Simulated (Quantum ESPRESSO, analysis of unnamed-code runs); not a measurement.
### MgB2C2 (Pnnm):V_B, the line between charges 0/−1 (Quantum ESPRESSO)

The cell holds 59 atoms: 12 Mg, 23 B and 24 C. Its edges and angles: a = 8.525 Å, b = 8.525 Å, c = 8.298 Å, α = 90.0°, β = 90.0°, γ = 65.6°. It derives from MgB2C2. Nearest the centre at fractional (0.307, 0.423, 0.500): C36 at 1.77 Å, C56 at 1.77 Å, C34 at 1.86 Å, Mg21 at 2.18 Å, Mg24 at 2.29 Å, Mg43 at 2.29 Å, B50 at 2.70 Å, B30 at 2.70 Å. The cell carries charge −1.

```yaml
method: Quantum ESPRESSO plane-wave DFT, PBEsol, GBRV 1.5 PBEsol potentials; relaxation of all atoms of a defect supercell at fixed charge in a uniform background (and 2 further levels or steps)
program: Quantum ESPRESSO 7.5 and analysis of the unnamed code runs 0.2.0
settings_of_one_run: cutoff 612.256 eV, 151 bands, valence Mg: 10.0, C: 4.0, B: 3.0 e, potential kinds Mg: us, C: us, B: us
cost: 10 runs, 11 min in all on 8 MPI ranks of Arm Neoverse V2, shared host (the runs of this entry)
notes: The cell carries charge −1 in a uniform background. These are differences at fixed charge from uncorrected cell energies; ions beyond the cell can’t answer, so in an ionic host they are too small. No level is placed here, since that needs the host’s edges and a correction. Limits: one start from small random displacements, which can miss a deeper distorted minimum; one cell of 59 atoms at the zone centre, images 8.3 Å apart; that one point can miss the host’s band edges, so a level near an edge may be bound by the sampling alone; PBEsol makes the gap too small and tends to spread out bound carriers.
delta_q: 0.87 amu½ Å
relaxation_energy_of_charge_0: 0.11 eV
relaxation_energy_of_charge_minus_1: 0.12 eV
huang_rhys_factor_of_charge_minus_1: 3.3
```

The change of charge moves the atoms by ΔQ = 0.87 amu½ Å, and the cell's lattice takes up 0.11 eV (charge 0) and 0.12 eV (charge −1). From the minimum of charge −1 to that of charge 0 the largest moves are about 0.13 Å, by C34, 1.9 Å from the defect's centre.

[Logs are printed without paths, hosts, clocks, repeated set-up lines and the standing remarks that a program may print on its own settings, such as how far it seeks lower states.]

[Hosts, paths, dates, database ids (printed as entryN), source tags and the programs' standing remarks are cut or masked in the printed files.]
